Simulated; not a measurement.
## Effective band structure of EuZnGe

Wanted: the spectral function A(k,E) of EuZnGe along the parent's path. Spin–orbit coupling is left out of the bands unless a step names it.

Program: an electronic-structure code. Level of theory: DFT, LDA+U, plane-wave PAW, default files, scalar-relativistic, in the first sound run; inputs show where later runs differ. Results are calculated unless marked as measured.

## Step 1: Starting point

Symmetry: P6_3/mmc, No. 194, hexagonal system. Conventional cell: a = 4.280 Å, b = 4.280 Å, c = 8.662 Å, α = 90.00°, β = 90.00°, γ = 120.00°. Nearest to Eu lie 6 Ge at 3.29 Å and 6 Zn at 3.29 Å. Ge has 3 Zn at 2.47 Å and 6 Eu at 3.29 Å nearest. Nearest to Zn lie 3 Ge at 2.47 Å and 6 Eu at 3.29 Å. Farther neighbours are not listed.

## Step 2: Unfolding onto the small cell

The supercell folds the bands of 2 small cells together. Projecting each state on the small cell's wave vectors undoes that and gives the initial-state part of what angle-resolved photoemission maps, without matrix elements.

input.yaml

```yaml
crystal:
  lattice:
    - [4.2801082499, 0.0, 0.0]
    - [-2.140054125, 3.7066824754, 0.0]
    - [0.0, 0.0, 8.66232078]
  atoms:
    - { symbol: Eu, position: [0.0, 0.0, 0.0], spin: 7.0 }
    - { symbol: Eu, position: [0.0, 0.0, 0.5], spin: 7.0 }
    - { symbol: Ge, position: [0.3333333333, 0.6666666667, 0.75] }
    - { symbol: Ge, position: [0.6666666667, 0.3333333333, 0.25] }
    - { symbol: Zn, position: [0.3333333333, 0.6666666667, 0.25] }
    - { symbol: Zn, position: [0.6666666667, 0.3333333333, 0.75] }
magnetization:
  spin_polarized: true
kpoints:
  mp_grid: { grid: [12, 12, 4] }
  band_path:
    path:
      - [[0.0, 0.0, 0.0], [0.5, 0.0, 0.0], [0.333333, 0.333333, 0.0], [0.0, 0.0, 0.0], [0.0, 0.0, 0.5], [0.5, 0.0, 0.5], [0.333333, 0.333333, 0.5], [0.0, 0.0, 0.5]]
      - [[0.5, 0.0, 0.5], [0.5, 0.0, 0.0]]
      - [[0.333333, 0.333333, 0.5], [0.333333, 0.333333, 0.0]]
    npoints: 5
scf:
  occupations: { method: fermi_dirac, width: 0.05 }
  n_extra_bands: 10
hamiltonian:
  xc: lda
  pseudopotentials: { kind: paw }
  hubbard: [{ species: Eu, l: f, u_eff: 6 }]
output:
  forces: true
  stress: true
  dos:
    projected: true
    de: 0.05
    e_range: [-30, 12]
    nscf_kmesh: { grid: [12, 12, 6] }
  fatbands: true
  eigenstates:
    kpoints:
      - [0.0, 0.0, 0.0]
      - [0.05, 0.0, 0.0]
      - [0.1, 0.0, 0.0]
      - [0.15, 0.0, 0.0]
      - [0.2, 0.0, 0.0]
      - [0.25, 0.0, 0.0]
      # [... 29 more points ...]
      - [0.0, 0.0, -0.2]
      - [0.0, 0.0, -0.1]
    e_range: [-9.0, 4.0]
    unfold: { supercell_matrix: [[1, 0, 0], [0, 1, 0], [0, 0, 2]] }
```

Run with:

```sh
$ dft run input.yaml --threads 4 --pin off --max-ram 10240MiB --backend cpu --events-out ev --progress --plain --runs-dir out
```

Numbers of over 12 decimals in the logs are rounded to 6 here.

The log of the run:

```text
Warning: the band count 53 (scf.n_extra_bands) hosts the net moment |M| = 14.0000 μB (N_el = 86) but caps the reachable moment at 2·n_bands − N_el = 20.0000 μB, below the 60 bands that the automatic rule leaves for it — a moment growing past the seed, or the majority channel's smearing tail, pins there with fewer empty majority states than that count leaves; raise or omit scf.n_extra_bands unless the cap is intended
Eu: projections on atomic orbitals take those of the free atom [Kr 4d10] 4f7 5s2 5p6 5d0 6s2, of charge +0.00 (hamiltonian.pseudopotentials.projection_atoms); the dataset's partial waves leave at most 1.0e-3 of an orbital's norm unspanned inside its sphere
Ge: projections on atomic orbitals take those of the free atom [Ar] 3d10 4s2 4p2, of charge +0.00 (hamiltonian.pseudopotentials.projection_atoms); the dataset's partial waves leave at most 1.2e-6 of an orbital's norm unspanned inside its sphere
Zn: projections on atomic orbitals take those of the free atom [Ar] 3d10 4s2, of charge +0.00 (hamiltonian.pseudopotentials.projection_atoms); the dataset's partial waves leave at most 6.8e-7 of an orbital's norm unspanned inside its sphere
scf.n_extra_bands = 10 over 43 filled bands (N_el = 86.0): the run solves 53 bands
Engine: dft, aarch64-unknown-linux-gnu
Pseudopotentials: kind: paw
Pseudopotential: Eu, paw, valence charge 17, recommended cutoff 420 eV (normal), Eu.paw
Pseudopotential: Ge, paw, valence charge 14, recommended cutoff 420 eV (normal), Ge.paw
Pseudopotential: Zn, paw, valence charge 12, recommended cutoff 420 eV (normal), Zn.paw
Functional definition: SPW92
  exchange = slater_x
  correlation = pw_c
Crystal: 6 atoms, lattice volume = 137.428 Å³
Basis set: ecut = 420 eV, 2663 PW (Γ)
Bands: 61, of which v1, the nominal top of the filled ones, is band 43 counted from 1 (42 counted from 0)
Symmetry: 24 space group operations
Space group: P63/mmc (ITA 194), of the structure as read, at distance tolerance 5.2e-5 Å
Magnetic group: BNS 194.263 (UNI 1493), of the structure as read, at distance tolerance 5.2e-5 Å
k-points: 57 of 576
Non-local potential: Eu, projectors of the file, l = 0: 3, l = 1: 2, l = 2: 2, l = 3: 3
Non-local potential: Ge, projectors of the file, l = 0: 2, l = 1: 2, l = 2: 3, l = 3: 1
Non-local potential: Zn, projectors of the file, l = 0: 2, l = 1: 2, l = 2: 3, l = 3: 1
PAW form: soft (Blöchl's): semilocal exchange-correlation on the pseudo side does not see the compensation charge
PAW frozen core: Eu, regenerated for the run's functional, and the local potential with it (the file was generated under x = pbe(κ = 0.804, μ = 0.219515), c = pbe(β = 0.066725))
PAW frozen core: Ge, regenerated for the run's functional, and the local potential with it (the file was generated under x = pbe(κ = 0.804, μ = 0.219515), c = pbe(β = 0.066725))
PAW frozen core: Zn, regenerated for the run's functional, and the local potential with it (the file was generated under x = pbe(κ = 0.804, μ = 0.219515), c = pbe(β = 0.066725))
PAW one-centre angular grid: Eu, 590 points (default); XC on 64 Gauss nodes
PAW one-centre angular grid: Ge, 590 points (default); XC on 64 Gauss nodes
PAW one-centre angular grid: Zn, 590 points (default); XC on 64 Gauss nodes
Initial density: superposition of atomic densities (chi_scale 0.1, normalization cell, long waves kept (reshape's long-wave potential 0.00 eV rms))
Initial wavefunctions: pseudopotential atomic-orbital guess
Functional: x = slater, c = lda
SCF iter   1: F=—  HF=-32055.425177 eV  |F-HF|=—  |Δ(HF+E_count)|=         —  Δρ=4.93e-2 (↑4.93e-2 ↓3.13e-2)  dr2=4.22e0  dr2_m=1.03e0  M=14.067 μB ∫|m|=14.234 μB  β_m=0.30  ethr=3.10e-3  ⟨swp⟩=6.1  Hψ=27150  notcnv=0  defer=171
preconditioner: auto → Kerker (q_TF=auto, 2.523 Å⁻¹)  [metal: Δε(μ)=0.012 eV  Ē_g=15.628 eV  σ=0.050 eV  W_gap=0.06  n_scr=36 (ndim 8)  ℏωp=28.7 eV  f_vac=0.000  D(μ)=1.78/eV (n_scr^D=4)]
spin=Collinear: Kerker preconditioning applied to the charge; magnetization (m = ρ↑ − ρ↓) channel mixes plain (no charge-response kernel on spin).
SCF iter   2: F=—  HF=-32056.970730 eV  |F-HF|=—  |Δ(HF+E_count)|=    1.55e0  Δρ=2.10e-2 (↑2.05e-2 ↓2.10e-2)  dr2=6.53e-1  dr2_m=3.83e-1  M=13.972 μB ∫|m|=14.128 μB  β_m=0.37  ethr=3.10e-3  ⟨swp⟩=3.4  Hψ=14008  notcnv=0
SCF iter   3: F=—  HF=-32057.092456 eV  |F-HF|=—  |Δ(HF+E_count)|=   1.22e-1  Δρ=2.66e-2 (↑2.66e-2 ↓1.25e-2)  dr2=1.31e0  dr2_m=2.31e-1  M=14.102 μB ∫|m|=14.300 μB  β_m=0.44  ethr=7.59e-4  ⟨swp⟩=2.3  Hψ=10196  notcnv=0  defer=1
SCF iter   4: F=—  HF=-32058.104584 eV  |F-HF|=—  |Δ(HF+E_count)|=    1.01e0  Δρ=1.14e-2 (↑1.14e-2 ↓3.21e-3)  dr2=3.34e-1  dr2_m=3.06e-2  M=14.123 μB ∫|m|=14.353 μB  β_m=0.61  ethr=7.59e-4  ⟨swp⟩=4.2  Hψ=20440  notcnv=0  defer=3
SCF iter   5: F=—  HF=-32058.210568 eV  |F-HF|=—  |Δ(HF+E_count)|=   1.06e-1  Δρ=6.98e-3 (↑6.98e-3 ↓3.52e-3)  dr2=1.28e-1  dr2_m=1.04e-2  M=14.116 μB ∫|m|=14.343 μB  β_m=0.54  ethr=3.88e-4  ⟨swp⟩=4.4  Hψ=15966  notcnv=0  defer=6
SCF iter   6: F=—  HF=-32058.192075 eV  |F-HF|=—  |Δ(HF+E_count)|=   1.85e-2  Δρ=3.32e-3 (↑3.32e-3 ↓1.35e-3)  dr2=4.27e-2  dr2_m=2.26e-3  M=14.114 μB ∫|m|=14.334 μB  β_m=0.67  ethr=1.48e-4  ⟨swp⟩=3.5  Hψ=13237  notcnv=0  defer=3
SCF iter   7: F=—  HF=-32058.188113 eV  |F-HF|=—  |Δ(HF+E_count)|=   3.96e-3  Δρ=7.35e-4 (↑7.35e-4 ↓5.37e-4)  dr2=2.13e-3  dr2_m=6.85e-5  M=14.111 μB ∫|m|=14.322 μB  β_m=0.65  ethr=4.96e-5  ⟨swp⟩=4.4  Hψ=17010  notcnv=0  defer=4
SCF iter   8: F=—  HF=-32058.189307 eV  |F-HF|=—  |Δ(HF+E_count)|=   1.19e-3  Δρ=1.87e-3 (↑1.87e-3 ↓2.56e-4)  dr2=4.72e-3  dr2_m=9.55e-4  M=14.109 μB ∫|m|=14.317 μB  β_m=0.65  ethr=2.48e-6  ⟨swp⟩=3.0  Hψ=14624  notcnv=0  defer=3
SCF iter   9: F=—  HF=-32058.189505 eV  |F-HF|=—  |Δ(HF+E_count)|=   1.99e-4  Δρ=7.98e-4 (↑7.98e-4 ↓9.60e-5)  dr2=9.08e-4  dr2_m=1.85e-4  M=14.110 μB ∫|m|=14.320 μB  β_m=0.72  ethr=2.48e-6  ⟨swp⟩=2.7  Hψ=13897  notcnv=0  defer=1
SCF iter  10: F=—  HF=-32058.190063 eV  |F-HF|=—  |Δ(HF+E_count)|=   5.58e-4  Δρ=3.17e-4 (↑3.17e-4 ↓3.83e-5)  dr2=1.54e-4  dr2_m=3.19e-5  M=14.110 μB ∫|m|=14.321 μB  β_m=0.83  ethr=1.06e-6  ⟨swp⟩=2.6  Hψ=13773  notcnv=0
Bands: 53, of which v1, the nominal top of the filled ones, is band 43 counted from 1 (42 counted from 0)
Initial density: handed on by an earlier stage of this run
iter 1 solved again at ethr=2.79e-7 eV; its pass at ethr=1.16e-6 eV (dr2=2.40e-4 eV) is discarded
SCF iter   1: F=—  HF=-32058.190085 eV  |F-HF|=—  |Δ(HF+E_count)|=         —  Δρ=4.19e-4 (↑4.19e-4 ↓3.88e-5)  dr2=2.55e-4  dr2_m=5.52e-5  M=14.110 μB ∫|m|=14.321 μB  ethr=2.79e-7  ⟨swp⟩=1.9  Hψ=52275  notcnv=0
iteration 1: the SCF starts in the orbital order of the open f shells that the search before it chose, by its bands or by converging an SCF in each of two, with that order's moments; no other order was found more than 0.2 meV higher (one found slightly lower counts as degenerate)
preconditioner: auto → Kerker (q_TF=auto, 2.523 Å⁻¹)  [metal: Δε(μ)=0.012 eV  Ē_g=15.719 eV  σ=0.050 eV  W_gap=0.06  n_scr=36 (ndim 8)  ℏωp=28.7 eV  f_vac=0.000  D(μ)=1.21/eV (n_scr^D=2)]
spin=Collinear: Kerker preconditioning applied to the charge; magnetization (m = ρ↑ − ρ↓) channel mixes plain (no charge-response kernel on spin).
SCF iter   2: F=—  HF=-32058.190517 eV  |F-HF|=—  |Δ(HF+E_count)|=   4.32e-4  Δρ=7.46e-4 (↑7.46e-4 ↓1.55e-4)  dr2=1.15e-3  dr2_m=1.28e-4  M=14.112 μB ∫|m|=14.324 μB  β_m=0.30  ethr=2.79e-7  ⟨swp⟩=3.4  Hψ=14128  notcnv=0
SCF iter   3: F=—  HF=-32058.190168 eV  |F-HF|=—  |Δ(HF+E_count)|=   3.48e-4  Δρ=1.90e-4 (↑1.90e-4 ↓1.02e-4)  dr2=2.04e-4  dr2_m=3.33e-6  M=14.111 μB ∫|m|=14.323 μB  β_m=0.34  ethr=2.79e-7  ⟨swp⟩=2.5  Hψ=12058  notcnv=0
SCF iter   4: F=—  HF=-32058.190127 eV  |F-HF|=—  |Δ(HF+E_count)|=   4.09e-5  Δρ=6.90e-5 (↑5.18e-5 ↓6.90e-5)  dr2=5.44e-5  dr2_m=6.58e-7  M=14.111 μB ∫|m|=14.323 μB  β_m=0.67  ethr=2.38e-7  ⟨swp⟩=1.5  Hψ=6894  notcnv=0
SCF iter   5: F=—  HF=-32058.190108 eV  |F-HF|=—  |Δ(HF+E_count)|=   1.90e-5  Δρ=3.44e-5 (↑3.44e-5 ↓2.52e-5)  dr2=3.28e-6  dr2_m=2.02e-7  M=14.111 μB ∫|m|=14.322 μB  β_m=0.81  ethr=6.32e-8  ⟨swp⟩=2.2  Hψ=10447  notcnv=0
SCF iter   6: F=—  HF=-32058.190109 eV  |F-HF|=—  |Δ(HF+E_count)|=   4.63e-7  Δρ=2.53e-5 (↑2.53e-5 ↓2.18e-5)  dr2=2.29e-6  dr2_m=3.74e-8  M=14.111 μB ∫|m|=14.322 μB  β_m=0.72  ethr=3.81e-9  ⟨swp⟩=2.1  Hψ=9250  notcnv=0
SCF iter   7: F=—  HF=-32058.190108 eV  |F-HF|=—  |Δ(HF+E_count)|=   1.18e-6  Δρ=3.64e-6 (↑3.64e-6 ↓3.25e-6)  dr2=1.00e-7  dr2_m=3.00e-9  M=14.111 μB ∫|m|=14.322 μB  β_m=0.86  ethr=2.67e-9  ⟨swp⟩=2.0  Hψ=8983  notcnv=0
SCF iter   8: F=-32058.190108 eV  HF=-32058.190108 eV  |F-HF|=1.85e-8  |Δ(HF+E_count)|=   7.04e-9  Δρ=2.75e-6 (↑2.75e-6 ↓1.36e-6)  dr2=2.80e-8  dr2_m=2.07e-9  M=14.111 μB ∫|m|=14.322 μB  ethr=1.16e-10  ⟨swp⟩=8.8  Hψ=27066  notcnv=0
SCF 1 converged in 8 iterations: F = -32058.190108 eV  dr2 = 2.80e-8
  greatest PAW one-centre occupation: 1.000 electrons in one spin orbital (limit 2), on the Eu atom at site 1 (counted from 0), in its partial waves of l = 0
NSCF: frozen V_eff on 48 k-points
NSCF: frozen V_eff on 76 k-points
[...]
SCF converged after 18 iterations (10 of them in the search for the orbital order of the open f shells)
Magnetization: 14.1107 μB (50.0553 up, 35.9447 down)
Absolute magnetization: 14.3237 μB (∫|ρ↑−ρ↓|, with the PAW one-centre terms)
Spin contamination: 0.0332 ħ² per cell (⟨S²⟩ above its minimum at these occupations)
Per-site moments (μB) at R_I (Å): [(6.913779, 1.355374), (6.913779, 1.355374), (-0.031727, 1.019338), (-0.031727, 1.019338), (-8.464495320019666e-5, 1.019338), (-8.464495320049356e-5, 1.019338)]
Free energy (F): -32058.190108 eV
Harris-Foulkes:  -32058.190108 eV  (|F-HF|=1.85e-8)
Internal energy: -32058.179783 eV  (E = F + TS)
E sigma→0 (E₀):  -32058.184946 eV
Entropy (-TS):   -0.010324 eV (-1.721 meV/atom)
Fermi energy:    10.286976 eV
--- Per-component energies (eV) ---
  E_band       = -194.696649
  E_kinetic    = 1191.530234
  E_local      = -11805.117908  (includes V_loc(G=0)·N_el)
  E_nonlocal   = 3037.959430
  E_hartree    = 4973.102614
  E_xc         = -774.375271
  E_vxc        = -644.085675  (∫ρ·V_xc dr)
  E_hubbard    = 0.284375  (on-site DFT+U / exact-exchange correction)
  E_vhub       = -41.270404  (the Hubbard potential's part of the band-sum identity)
  E_paw        = -19770.953290  (= ΣΔE_a)
  E_vpaw       = -1879.917697  (= ΣTr[D̂ρ^β])
  E_aug_tail   = -0.000017  (compensation charges beyond the density's cutoff)
  E_ewald      = -8919.810663
  E_core_change = 9.200712  (= ΣΔE_core)
  E_smearing   = -0.010324  (= −TS)
  E_closure    = 0.000000  (closes the sum)
  Σ components = -32058.190108   (vs F -32058.190108, Δ=0.00e0)
--- Forces (eV/Å), atoms counted from 1 ---
  atom   1  Eu     0.00000000     0.00000000     0.00000000
  atom   2  Eu     0.00000000     0.00000000    -0.00000000
  atom   3  Ge     0.00000000    -0.00000000     0.00000000
  atom   4  Ge    -0.00000000     0.00000000    -0.00000000
  atom   5  Zn     0.00000000    -0.00000000     0.00000000
  atom   6  Zn    -0.00000000     0.00000000    -0.00000000
  max |Σ_I F_I| component: 1.30e-16 eV/Å
--- Stress (GPa, compression-positive) ---
       -2.695401       0.000000       0.000000
       -0.000000      -2.695401       0.000000
        0.000000       0.000000      -2.676192
  P = ⅓ Tr σ = -2.6890 GPa (-26.890 kbar)
--- Band table (eV; the first three rows and the last of 114) ---
  k-point 0 ↑: bands = [... 39 lower, 8.4231, 8.4231, 8.4632, 8.4632, 8.4778, 8.4786, 9.8253, 9.8253, ... 6 higher]
  k-point 1 ↑: bands = [... 39 lower, 8.3881, 8.3934, 8.4490, 8.4490, 8.4779, 8.4785, 9.2265, 9.9729, ... 6 higher]
  k-point 2 ↑: bands = [... 39 lower, 8.4167, 8.4167, 8.4167, 8.4782, 8.4782, 8.5395, 8.5395, 10.3708, ... 6 higher]
  k-point 56 ↓: bands = [... 39 lower, 14.8213, 14.8576, 14.8576, 15.2966, 15.2966, 15.9343, 15.9343, 16.1337, ... 6 higher]
Occupation matrices written to <dir>
```

The job ended after 87 s (4 threads of Arm Neoverse V2, shared host; peak memory 1.2 GiB; 5.1 min of CPU time).

In the SCF lines HF is the Harris–Foulkes energy and dr2 the Hartree energy of the density residual, in eV; the loop may stop once dr2 is under the threshold and the program's other checks hold. Hψ counts applications of the Hamiltonian.

Numbers from this step:

* free energy: -32058.1901 eV
* energy at zero smearing: -32058.1849 eV
* smearing term TS: 0.01032 eV
* Fermi energy: 10.29 eV
* magnetization: 14.11 μB
* absolute magnetization: 14.32 μB
* site moments: 6.914, 6.914, -0.03173, -0.03173, -8.46e-5, -8.46e-5 μB
* symmetry operations: 24
* pressure: -2.689 GPa
* zero of energy: Fermi level
* share of occupied states in no projected shell: 0.0046 of the occupied states in the window
* DOS at the Fermi level: 1.096 states/eV/cell

A(k,E), total, spin up over k along the path and E. Zero: Fermi level.

Ten even steps from '0' (0.0 eV⁻¹) to '9' (11.9 eV⁻¹), each cell a mean:
```
000000001100100010002100000000
011100001100011000020100000000
210011110000001201200000000000
222212000000111232000010000000
100011000000011010000001011112
010000100000101001000001111110
666666678887666666665556799988
555444433333455555455554443344
001000010001010001100001100000
000000000010000000000001000000
000000001100000000010010000000
000000000000000000001100000000
000000000000000000000000010000
000000001100000000000000000011
000000100000000000000000000000
000000000000000000000000000000
000000000000000000000000000000
000011111110000000000000011111
445555555555554444444455555555
332211111112223333333332211111
000000000000000000000000000000
000001111110000000000000011111
```
Columns: k along the path (Å⁻¹) from 0 to 4.38 (not evenly spaced); rows upwards: E (eV) from -8.70 to 1.2.

A(k,E), total, spin dn over k along the path and E. Zero: Fermi level.

Ten even steps from '0' (0.0 eV⁻¹) to '9' (6.8 eV⁻¹), each cell a mean:
```
222100102200022331001000100000
200220110010000100044200000000
110014200000001113410110000000
544200000001134652000011000000
101232000000111010000012012243
010000100000101001000010212100
000000100001010001000000132210
000000000001010000100001100012
001000010010000000100002000000
000000001110100000010011100000
000000001100100000002210100000
000000000001000000000000010000
000000000010000000000000001100
000010012200000000000000000012
000001110000000000000000000000
000000000000000000000000000000
000000000000000000000000000000
000123322221100000000001122222
888999999989988888888889999999
554322222223445555555554322222
000000000000000000000000000000
000022222221000000000000122222
```
Columns: k along the path (Å⁻¹) from 0 to 4.38 (not evenly spaced); rows upwards: E (eV) from -8.70 to 1.2.

Electronic bands along the path, in eV, zero at the Fermi level; # counts the bands kept:

| point | up #30 | up #31 | up #33 | up #34 | down #15 | down #16 | down #17 | down #18 |
| --- | --- | --- | --- | --- | --- | --- | --- | --- |
| Γ | 0.06 | 0.30 | 1.01 | 1.30 | -0.29 | -0.11 | 0.71 | 0.71 |
| 0.60 of the way | -1.15 | -0.53 | 0.34 | 0.60 | -2.30 | -1.16 | -0.67 | -0.47 |
| M | -1.43 | -0.84 | -0.20 | -0.13 | -1.65 | -1.17 | -0.91 | -0.64 |
| 0.60 of the way | -1.76 | -1.10 | 0.21 | 1.68 | -2.71 | -1.91 | -0.86 | -0.67 |
| K | -1.81 | -0.90 | 0.82 | 0.82 | -3.38 | -2.02 | -0.67 | -0.67 |
| 0.60 of the way | -0.87 | -0.79 | 0.80 | 1.07 | -2.52 | -0.93 | -0.83 | -0.36 |
| Γ | 0.06 | 0.30 | 1.01 | 1.30 | -0.29 | -0.11 | 0.71 | 0.71 |
| 0.60 of the way | -0.25 | 0.52 | 1.29 | 1.33 | -0.14 | -0.14 | 0.41 | 0.41 |
| A | 0.09 | 0.09 | 1.34 | 1.34 | 0.10 | 0.10 | 0.10 | 0.10 |
| 0.60 of the way | -1.38 | -0.81 | 0.62 | 0.62 | -1.36 | -1.36 | -0.92 | -0.92 |
| L | -1.13 | -0.83 | 0.06 | 0.06 | -1.31 | -1.31 | -0.66 | -0.66 |
| 0.60 of the way | -1.74 | -0.75 | 0.25 | 0.25 | -2.39 | -2.39 | -0.59 | -0.59 |
| H | -1.81 | -0.69 | 0.27 | 0.27 | -2.77 | -2.77 | -0.54 | -0.54 |
| 0.60 of the way | -1.52 | -0.77 | 1.49 | 1.49 | -1.78 | -1.78 | -0.77 | -0.77 |
| A | 0.09 | 0.09 | 1.34 | 1.34 | 0.10 | 0.10 | 0.10 | 0.10 |
| jump to L | -1.13 | -0.83 | 0.06 | 0.06 | -1.31 | -1.31 | -0.66 | -0.66 |
| 0.60 of the way | -1.19 | -0.83 | -0.19 | -0.05 | -1.59 | -1.01 | -0.99 | -0.63 |
| M | -1.43 | -0.84 | -0.20 | -0.13 | -1.65 | -1.17 | -0.91 | -0.64 |
| jump to H | -1.81 | -0.69 | 0.27 | 0.27 | -2.77 | -2.77 | -0.54 | -0.54 |
| 0.40 of the way | -1.81 | -0.78 | 0.46 | 0.46 | -3.14 | -2.35 | -0.59 | -0.59 |
| K | -1.81 | -0.90 | 0.82 | 0.82 | -3.38 | -2.02 | -0.67 | -0.67 |

Of the projections kept (Eu s, Eu d, Eu f, Ge s, Ge p, Zn s, Zn d, not projected), the largest for each band there; the rest of the weight can lie on other orbitals:

| point | up #30 | up #31 | up #33 | up #34 | down #15 | down #16 | down #17 | down #18 |
| --- | --- | --- | --- | --- | --- | --- | --- | --- |
| Γ | Ge p 0.79 | Eu d 0.76 | Ge p 0.82 | Zn s 0.57 | Ge p 0.59 | Ge p 0.88 | Ge p 0.84 | Ge p 0.84 |
| M | Eu d 0.51 | Ge p 0.77 | Eu d 0.76 | Eu d 0.71 | Ge p 0.63 | Eu d 0.47 | Ge p 0.91 | Ge p 0.84 |
| K | Eu f 1.00 | Ge p 0.52 | Eu d 0.76 | Eu d 0.76 | Ge p 0.62 | Ge p 0.93 | Ge p 0.60 | Ge p 0.60 |
| Γ | Ge p 0.79 | Eu d 0.76 | Ge p 0.82 | Zn s 0.57 | Ge p 0.59 | Ge p 0.88 | Ge p 0.84 | Ge p 0.84 |
| A | Ge p 0.56 | Ge p 0.56 | Zn s 0.44 | Zn s 0.44 | Ge p 0.65 | Ge p 0.65 | Ge p 0.65 | Ge p 0.65 |
| L | Ge p 0.51 | Ge p 0.65 | Eu d 0.73 | Eu d 0.73 | Ge p 0.74 | Ge p 0.74 | Ge p 0.73 | Ge p 0.73 |

Peaks of A(k,E) at the labelled points: for each region the eleven nearest the zero at most, each over 6 % of that point's highest, and the highest may be left out; weight and spread sum the levels within three half widths or 0.3 eV, so near peaks share levels. Peaks of the spectral function, the first 40 of 54 rows:

| point | weight on | E (eV) | A (1/eV) | weight near the peak | rms spread of levels (eV) |
| --- | --- | --- | --- | --- | --- |
| Γ | total | -7.28 | 21.95 | 9.919 | 0.125 |
| Γ | total | -2.06 | 10.88 | 6.994 | 0.096 |
| Γ | total | -1.88 | 17.95 | 6.994 | 0.096 |
| Γ | total | -0.46 | 9.345 | 3.794 | 0.087 |
| Γ | total | -0.3 | 9.787 | 4.727 | 0.131 |
| Γ | total | -0.12 | 6.346 | 3.772 | 0.143 |
| Γ | total | 0.04 | 5.581 | 2.827 | 0.166 |
| Γ | total | 0.3 | 4.721 | 1.893 | 0.121 |
| Γ | total | 0.74 | 4.571 | 1.142 | 0.084 |
| Γ | total | 1.1 | 4.887 | 2.207 | 0.108 |
| M | total | -6.84 | 5.752 | 2.163 | 0.082 |
| M | total | -6.7 | 5.623 | 2.163 | 0.082 |
| M | total | -5.46 | 3.794 | 1.41 | 0.063 |
| M | total | -5.36 | 3.806 | 1.41 | 0.063 |
| M | total | -2.18 | 5.599 | 3.999 | 0.116 |
| M | total | -1.84 | 16.28 | 6.035 | 0.066 |
| M | total | -0.9 | 4.618 | 1.288 | 0.117 |
| M | total | -0.58 | 4.744 | 1.08 | 0.052 |
| M | total | -0.16 | 6.56 | 1.797 | 0.036 |
| M | total | 0.2 | 5.899 | 1.752 | 0.043 |
| K | total | -7.32 | 29.46 | 8.003 | 0.025 |
| K | total | -6.58 | 7.839 | 1.931 | 0.015 |
| K | total | -5.04 | 5.022 | 2.087 | 0.081 |
| K | total | -4.88 | 5.123 | 2.087 | 0.081 |
| K | total | -3.62 | 4.465 | 1.981 | 0.114 |
| K | total | -3.4 | 4.448 | 1.981 | 0.114 |
| K | total | -1.88 | 23.17 | 6.994 | 0.04 |
| K | total | 0.82 | 7.516 | 3.454 | 0.152 |
| K | total | 1.12 | 7.191 | 1.682 | 0 |
| A | total | -7.28 | 21.7 | 10.08 | 0.132 |
| A | total | -3.92 | 4.305 | 1.98 | 0.134 |
| A | total | -3.64 | 4.313 | 1.98 | 0.134 |
| A | total | -2.02 | 14.15 | 7.006 | 0.1 |
| A | total | -1.82 | 14.9 | 7.006 | 0.1 |
| A | total | 0.7 | 8.432 | 1.985 | 0.009 |
| A | total | 1 | 8.488 | 4.026 | 0.163 |
| L | total | -7.32 | 29.69 | 8.001 | 0.023 |
| L | total | -6.84 | 5.71 | 1.837 | 0.081 |
| L | total | -4.62 | 3.512 | 1.557 | 0.121 |
| L | total | -4.38 | 3.492 | 1.557 | 0.121 |

(Continued in part 2 of 3.)

[Logs are printed without paths, hosts, clocks, repeated set-up lines and the standing remarks that a program may print on its own settings, such as how far it seeks lower states.]

[Hosts, paths, dates, database ids (printed as entryN), source tags and the programs' standing remarks are cut or masked in the printed files.]

[Maps of the electrostatic potential energy from the program leave out the sawtooth potential of an applied field or a dipole correction, so their vacuum need not be flat; work functions include it.]
